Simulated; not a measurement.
# Simulated XPS, UPS and emission spectra of PbBi2Te2S2, part 3 of 3

Aim: the valence spectrum of PbBi2Te2S2 from He I to hard X-rays, and which orbitals make each feature. Spin–orbit coupling is left out of the bands throughout.

DFT, PBE, plane-wave PAW, default files, scalar-relativistic (the session's first sound run).

So far, gap on the k-mesh (eV): step 2 (self-consistent run, DOS and bands, PBE) 0.318; step 3 (with LDA) 0.216.

## (4) With PBEsol

This step: DFT, PBEsol, plane-wave PAW, default files, scalar-relativistic.

The run is repeated with PBEsol on the same cell, to see how much the levels hang on the functional.

Contents of input.yaml:

```yaml
crystal:
  lattice:
    - [2.136105, 1.2332807968, 26.9100333333]
    - [-2.136105, 1.2332807968, 26.9100333333]
    - [0.0, -2.4665615935, 26.9100333333]
  atoms:
    - { symbol: Bi, position: [0.85483, 0.85483, 0.85483] }
    - { symbol: Bi, position: [0.14517, 0.14517, 0.14517] }
    - { symbol: Bi, position: [0.06385, 0.06385, 0.06385] }
    - { symbol: Bi, position: [0.93615, 0.93615, 0.93615] }
    - { symbol: Pb, position: [0.35449, 0.35449, 0.35449] }
    - { symbol: Pb, position: [0.64551, 0.64551, 0.64551] }
    - { symbol: Te, position: [0.21025, 0.21025, 0.21025] }
    - { symbol: Te, position: [0.78975, 0.78975, 0.78975] }
    - { symbol: Te, position: [0.41926, 0.41926, 0.41926] }
    - { symbol: Te, position: [0.58074, 0.58074, 0.58074] }
    - { symbol: S, position: [0.5, 0.5, 0.5] }
    - { symbol: S, position: [0.0, 0.0, 0.0] }
    - { symbol: S, position: [0.7088, 0.7088, 0.7088] }
    - { symbol: S, position: [0.2912, 0.2912, 0.2912] }
kpoints:
  mp_grid: { grid: [6, 6, 6] }
  band_path:
    path:
      - [[0.0, 0.0, 0.0], [0.5, 0.5, 0.5], [0.831933, 0.168067, 0.5]]
      - [[0.5, -0.168067, 0.168067], [0.5, 0.0, 0.0], [0.0, 0.0, 0.0], [0.334033, -0.334033, 0.0]]
      - [[0.665967, 0.0, 0.334033], [0.5, 0.0, 0.5], [0.0, 0.0, 0.0]]
    npoints: 8
scf:
  occupations: { method: fermi_dirac, width: 0.02 }
  n_extra_bands: 32
hamiltonian:
  xc: pbesol
  pseudopotentials: { kind: paw }
output:
  forces: true
  stress: true
  dos:
    projected: true
    de: 0.05
    e_range: [-28, 12]
    nscf_kmesh: { grid: [10, 10, 10] }
  fatbands: true
```

Launch:

```
> dft run input.yaml --threads 4 --pin off --max-ram 8192MiB --backend cpu --events-out ev --progress --plain --runs-dir out
```

It took 2.9 min on 4 threads of Arm Neoverse V2, shared host; peak memory 3.2 GiB.

This step gave:

* free energy: -103628.5224 eV
* Fermi energy: 8.362 eV
* pressure: -1.719 GPa
* gap on the k-mesh: 0.2421 eV
* share of occupied states in no projected shell: 0.0035 of the occupied states in the window
* gap on the path: 0.2421 eV
* least direct gap on the path: 0.2421 eV

Electronic bands along the path, in eV, zero at the valence-band maximum; v1 is the highest filled band, c1 the lowest empty one:

```
     point     v4     v3     v2     v1    c1    c2    c3    c4
         Γ  -0.77  -0.74  -0.52   0.00  0.24  0.78  1.06  1.23
   halfway  -0.78  -0.78  -0.44  -0.10  0.35  0.70  1.10  1.23
         T  -0.78  -0.78  -0.34  -0.22  0.51  0.55  1.13  1.24
   halfway  -0.82  -0.77  -0.73  -0.61  1.50  1.60  1.62  1.65
        H2  -0.99  -0.95  -0.79  -0.75  1.49  1.73  1.78  2.11
jump to H0  -0.99  -0.95  -0.79  -0.75  1.49  1.73  1.78  2.11
   halfway  -1.10  -1.05  -0.66  -0.66  1.39  1.49  1.72  2.00
         L  -1.33  -1.15  -0.88  -0.63  0.98  1.18  1.73  1.92
   halfway  -0.94  -0.79  -0.70  -0.36  0.91  1.41  1.52  1.82
         Γ  -0.77  -0.74  -0.52   0.00  0.24  0.78  1.06  1.23
   halfway  -0.97  -0.87  -0.60  -0.59  1.40  1.46  1.78  1.81
        S0  -1.05  -0.89  -0.83  -0.75  1.49  1.74  1.77  2.11
jump to S2  -1.05  -0.89  -0.83  -0.75  1.49  1.74  1.77  2.11
   halfway  -1.07  -0.95  -0.88  -0.55  1.19  1.64  1.92  2.00
         F  -1.40  -1.11  -0.95  -0.45  0.77  1.34  1.76  1.80
   halfway  -0.95  -0.81  -0.63  -0.45  1.00  1.25  1.63  1.84
         Γ  -0.77  -0.74  -0.52   0.00  0.24  0.78  1.06  1.23
```

Of the projections kept (Bi s, Bi p, Pb s, Pb p, Te s, Te p, S s, S p, not projected), the largest for each band there; the rest of the weight can lie on other orbitals:

```
point         v4         v3         v2         v1         c1         c2         c3         c4
    Γ  Te p 0.73   S p 0.48  Bi p 0.36  Te p 0.57  Bi p 0.44  Te p 0.49  Bi p 0.42  Bi p 0.64
    T  Te p 0.73  Te p 0.73  Bi p 0.27  Te p 0.42  Te p 0.35  Bi p 0.42  Bi p 0.36  Bi p 0.64
   H2   S p 0.54  Te p 0.44   S p 0.48  Te p 0.43  Bi p 0.53  Bi p 0.42  Bi p 0.43  Pb p 0.43
   H0   S p 0.54  Te p 0.44   S p 0.48  Te p 0.43  Bi p 0.53  Bi p 0.42  Bi p 0.43  Pb p 0.43
    L  Te p 0.48  Te p 0.61  Te p 0.51   S p 0.46  Pb p 0.37  Bi p 0.52  Bi p 0.43  Bi p 0.59
    Γ  Te p 0.73   S p 0.48  Bi p 0.36  Te p 0.57  Bi p 0.44  Te p 0.49  Bi p 0.42  Bi p 0.64
```

Simulated valence spectra by photon energy, shown to 13 eV, since a deeper line would dwarf them at some energies; the 100 % can be that line's tail at the edge; this run's widths, added to any smearing of the DOS itself: Gaussian 0.15 eV, Lorentzian 0.2 eV. Table of intensity by binding energy, zero at the valence-band maximum; values in % of the maximum within 13 eV:

```
binding energy (eV)  21.2 eV  40.8 eV  1486.7 eV  2150 eV  5950 eV
               -1.0     1.61     2.23       1.54     1.45     1.12
               -0.5     2.73     3.31       2.47     2.31     1.79
                0.0     7.02     7.25       6.06     5.67     4.46
                0.5     55.4     50.8       46.4     43.1     34.0
                1.0     98.0     90.2       79.2     73.1     55.8
                1.5     96.7     91.3       76.3     70.7     54.2
                2.0     84.8     83.0       63.8     58.6     45.5
                2.5     96.3     94.9       69.8     64.3     50.9
                3.0     93.3     93.0       65.7     60.8     49.3
                3.5     91.7     91.9       63.7     59.6     49.3
                4.0     57.1     58.4       38.9     36.7     31.2
                4.5     43.5     45.1       29.5     28.1     24.5
                5.0     20.5     22.0       14.2     13.6     11.9
                5.5     3.40     5.11       3.22     3.09     2.63
                6.0     1.81     3.71       2.40     2.33     2.00
                6.5     1.56     3.91       3.25     3.19     2.92
                7.0     2.52     5.88       7.14     7.04     6.90
                7.5     6.59     10.9       17.8     18.0     19.2
                8.0     11.2     15.1       27.2     27.8     31.2
                8.5     4.40     8.98       15.5     15.8     16.9
                9.0     7.43     14.2       31.1     32.0     34.6
                9.5     10.8     19.8       47.5     49.1     53.7
               10.0     11.1     22.3       53.7     55.5     60.4
               10.5     2.15     11.0       16.6     16.9     17.4
               11.0        -     31.9       60.4     61.2     63.4
               11.5        -     47.9       74.6     73.1     68.9
               12.0        -     71.9       80.1     74.1     57.1
               12.5        -     55.2       64.4     60.3     48.6
```

Spectra as before, but with a recipe of its own (widths, and in some runs the light), which changes peak heights and what is resolved: Gaussian 0.15 eV, Lorentzian 0.2 eV plus 0 times the binding energy, unpolarised light, analyser at 54.7°, Fermi edge at 300 K; some photon energies differ too.

Side by side:

```
                         quantity  this run  base run  difference
             gap on the path (eV)    0.2421    0.3182     -0.0761
least direct gap on the path (eV)    0.2421    0.3182     -0.0761
           gap on the k-mesh (eV)   0.24209   0.31816     -0.0761
```

One result that differs is the gap on the path, 0.242 eV against 0.318 eV.

## (5) Another set of PAW files

This step: DFT, PBE, plane-wave PAW, JTH files, scalar-relativistic.

Other PAW files test how much hangs on the potentials.

Edit input.yaml of step 4 so:

```diff
@@ -32,4 +32,4 @@
 hamiltonian:
-  xc: pbesol
-  pseudopotentials: { kind: paw }
+  xc: pbe
+  pseudopotentials: { kind: paw, source: jth }
 output:
```

The job ended after 17 min (4 threads; peak memory 7.2 GiB).

The run was cut off at the time limit after its SCF cycle had converged; no result of it is taken.

## (6) Other settings

This step: DFT, PBE, plane-wave PAW, default files, scalar-relativistic; changed: accuracy = "medium", scf.mixing.algorithm = "anderson", scf.mixing.beta = 0.1, hamiltonian.pseudopotentials = {"kind": "paw", "source": "dft"}.

Some settings are changed to see whether the read-outs move.

Edit input.yaml of step 5 so:

```diff
@@ -22,8 +22,2 @@
   mp_grid: { grid: [6, 6, 6] }
-  band_path:
-    path:
-      - [[0.0, 0.0, 0.0], [0.5, 0.5, 0.5], [0.831933, 0.168067, 0.5]]
-      - [[0.5, -0.168067, 0.168067], [0.5, 0.0, 0.0], [0.0, 0.0, 0.0], [0.334033, -0.334033, 0.0]]
-      - [[0.665967, 0.0, 0.334033], [0.5, 0.0, 0.5], [0.0, 0.0, 0.0]]
-    npoints: 8
 scf:
@@ -31,5 +25,6 @@
   n_extra_bands: 32
+  mixing: { algorithm: anderson, beta: 0.1 }
 hamiltonian:
   xc: pbe
-  pseudopotentials: { kind: paw, source: jth }
+  pseudopotentials: { kind: paw, source: dft }
 output:
@@ -42,2 +37,2 @@
     nscf_kmesh: { grid: [10, 10, 10] }
-  fatbands: true
+accuracy: medium
```

Wall time 5.5 min (4 threads); peak memory 6.6 GiB; 22 min of CPU time.

Numbers from this step:

```
free energy                                    : -126422.7418 eV
Fermi energy                                   : 9.550 eV
pressure                                       : 0.9585 GPa
gap on the k-mesh                              : 0.3203 eV
share of occupied states in no projected shell : 0.0032 of the occupied states in the window
```

The DOS has structure finer than the step of the table below, so its rows give means over 1 eV, whole bins alone (the curve runs from -24.5 to 6.79 eV). Peaks (eV: height): total -23.0: 400, -16.7: 165; S 3p -3.1: 5.61, -2.1: 5.38, -0.9: 4.95, -0.7: 5.66; Te 5p -3.4: 3.92, -2.1: 4.98, -1.1: 6.65, -0.7: 6.27; Bi 6p 1.5: 5.05, 1.7: 5.27, 1.9: 5.91, 2.6: 6.17; Bi 6s -12.3: 1.33, -11.2: 4.87, -9.7: 2.43, -0.7: 0.807.

The DOS by E, zero at the valence-band maximum; means over each step; 7 of 11 lines; values in states/eV/cell:

```
E (eV)  total    S 3p    Te 5p    Bi 6p    Bi 6s    Te 5s     S 3s
   -24      0       0        0        0        0        0        0
   -23   40.0  0.0143   0.0254  0.00273   1.1e-4   0.0104  0.00583
   -22      0       0        0        0        0        0        0
   -21      0       0        0        0        0        0        0
   -20      0       0        0        0        0        0        0
   -19      0       0        0        0        0        0        0
   -18      0       0        0        0        0        0        0
   -17   20.0  0.0356   4.5e-5  0.00228   4.4e-4   1.4e-5   0.0475
   -16      0       0        0        0        0        0        0
   -15      0       0        0        0        0        0        0
   -14  0.196  7.5e-4  0.00598  0.00961   0.0752   0.0221   0.0803
   -13   3.37  0.0400   0.0738    0.214    0.831    0.273     1.63
   -12   6.69  0.0554    0.107    0.402     1.01    0.892     3.67
   -11   5.74  0.0910    0.215    0.359     2.06     2.03    0.908
   -10   4.56  0.0950    0.142    0.245     1.59     2.34    0.106
    -9   3.21   0.107    0.120    0.122     1.29     1.36    0.148
    -8   3.60   0.551   0.0135   0.0273    0.137    0.101    0.256
    -7  0.627  0.0803  0.00134  0.00233  0.00897  0.00288    0.129
    -6      0       0        0        0        0        0        0
    -5   2.21   0.731    0.452    0.778  0.00432   0.0347  0.00348
    -4   7.56    2.64     1.82     2.27   0.0380   0.0953   0.0408
    -3   12.8    4.90     3.54     2.89    0.110    0.151    0.110
    -2   11.8    4.56     4.24     1.72    0.186    0.116    0.109
    -1   12.8    4.55     5.78     1.01    0.477   0.0972   0.0612
     0  0.849   0.234    0.391   0.0831   0.0548   0.0164  0.00639
     1   3.41   0.132    0.796     1.44   0.0314   0.0803    0.231
     2   10.9   0.592     2.62     5.01   0.0429    0.161    0.272
     3   10.6    1.44     2.12     4.32   0.0246    0.121   0.0874
     4   10.7    2.01    0.993     1.97   0.0118   0.0440   0.0313
     5   5.52   0.671    0.116    0.213  0.00181  0.00646  0.00874
     6   5.91  0.0797   0.0763    0.115  0.00165  0.00747  0.00357
```

Simulated valence spectra by photon energy, shown to 13 eV, since a deeper line would dwarf them at some energies; the 100 % can be that line's tail at the edge; this run's widths, added to any smearing of the DOS itself: Gaussian 0.6 eV, Lorentzian 0.05 eV. Table of intensity by binding energy, zero at the valence-band maximum; values in % of the maximum within 13 eV:

```
binding energy (eV)  21.2 eV  40.8 eV  1486.7 eV  5950 eV  8047.8 eV
               -1.0    0.407    0.479      0.421    0.306      0.274
               -0.5    0.783    0.818      0.770    0.562      0.505
                0.0     6.46     5.78       6.22     4.66       4.24
                0.5     52.7     44.6       48.8     35.4       32.1
                1.0     96.9     83.8       86.4     60.3       53.7
                1.5     96.6     87.8       83.3     58.1       51.5
                2.0     89.3     84.2       72.5     51.7       46.4
                2.5     96.5     94.0       74.8     55.1       50.0
                3.0     96.9     97.6       72.7     55.6       50.9
                3.5     89.8     93.2       66.1     52.4       48.2
                4.0     58.8     63.0       42.3     35.0       32.5
                4.5     41.2     45.4       29.1     25.1       23.5
                5.0     17.8     19.9       12.5     11.0       10.3
                5.5     2.02     2.48       1.68     1.45       1.36
                6.0    0.468    0.797      0.715    0.624      0.592
                6.5    0.602     1.35       2.28     2.20       2.20
                7.0     1.56     3.06       6.88     7.03       7.17
                7.5     5.72     6.75       21.6     24.7       25.7
                8.0     8.79     7.96       30.3     36.1       37.9
                8.5     4.36     6.03       20.4     23.4       24.2
                9.0     6.18     11.1       37.1     42.2       43.3
                9.5     9.28     17.0       58.6     67.3       69.0
               10.0     8.59     17.4       58.1     66.5       68.0
               10.5     2.15     7.80       22.6     25.4       25.8
               11.0        -     30.0       70.9     74.6       75.4
               11.5        -     53.0       93.9     87.7       86.5
               12.0        -     78.3       94.7     67.9       62.9
               12.5        -     66.9       81.2     58.5       54.4
```

Spectra as before, but with a recipe of its own (widths, and in some runs the light), which changes peak heights and what is resolved: Gaussian 0.6 eV, Lorentzian 0.05 eV plus 0 times the binding energy, linear light, analyser at 0°, Fermi edge at 300 K; some photon energies differ too.

Side by side:

```
              quantity  this run  base run  difference
gap on the k-mesh (eV)   0.32029   0.31816     0.00212
```

The gap on the k-mesh moves by 0.00 eV at most against the base run, so this change doesn't matter for them.

## (7) What came out

```yaml
least_gap_on_the_mesh_and_the_path: 0.32 eV
strongest_listed_peak_within_13_ev_of_the_zero_at_1486p7_ev: 1.0 eV binding, mostly Te 5p
strongest_listed_peak_within_13_ev_of_the_zero_at_21p2_ev: 1.0 eV binding, mostly Te 5p
pbe_2p8_min_on_4_threads: gap 0.32 eV, highest Al Kα peak within 13 eV at 1.0 eV (Te 5p)
lda_2p9_min_on_4_threads: gap 0.22 eV, highest Al Kα peak within 13 eV at 11.6 eV (S 3s)
pbesol_2p9_min_on_4_threads: gap 0.24 eV, highest Al Kα peak within 13 eV at 11.2 eV (Te 5s)
other_settings_5p5_min_on_4_threads: gap 0.32 eV, highest Al Kα peak within 13 eV at 11.3 eV (Te 5s)
```

PbBi2Te2S2 is an insulator or semiconductor at the base level (gap 0.32 eV), and its valence spectrum changes with photon energy as the shells' cross sections do. At 21.2 eV the valence spectrum has its highest listed peaks within 10.4 eV at 1.0 eV (Te 5p), 1.4 eV (Te 5p), 2.2 eV (mixed, Te 5p leading), 2.6 eV (mixed, Te 5p leading) and 3.2 eV (mixed, S 3p leading). At 1486.7 eV the valence spectrum has its highest listed peaks within 13 eV at 1.0 eV (Te 5p), 2.2 eV (Te 5p), 2.6 eV (mixed, Te 5p leading), 11.3 eV (mixed, Te 5s leading) and 12.1 eV (S 3s), and the deeper Bi 5d line at 23.0 eV is higher still (without the spin–orbit splitting that a measurement shows). The shell named is the one with most of the intensity, cross sections included, not always the one with most states there. With LDA, the gap on the path moves from 0.32 to 0.22 eV. With PBEsol, the gap on the path moves from 0.32 to 0.24 eV. At 21.2 eV the area is led by Te 5p (38 %), at 5950 eV by Bi 5d (54 %), a shell that the model's window at 21.2 eV leaves out. These are Kohn–Sham levels; self-energy shifts and satellites are missing. Semilocal functionals underbind filled localised shells, so the Bi 5d and Pb 5d peak should lie deeper in a measurement, and spin–orbit coupling splits d and f lines of heavy atoms. Each run has its own recipe for the spectra (widths, photon energies, in some runs the light), so peak heights and places can differ between runs for that reason too. Semilocal Kohn–Sham gaps are too small as a rule. Spin–orbit coupling is left out, which matters for the heavy atoms here.

[Logs are printed without paths, hosts, clocks, repeated set-up lines and the standing remarks that a program may print on its own settings, such as how far it seeks lower states.]

[Hosts, paths, dates, database ids (printed as entryN), source tags and the programs' standing remarks are cut or masked in the printed files.]

[Maps of the electrostatic potential energy from the program leave out the sawtooth potential of an applied field or a dipole correction, so their vacuum need not be flat; work functions include it.]

[Peak lists hold at most the 14 tallest peaks of each spectrum; further lines can be left out.]
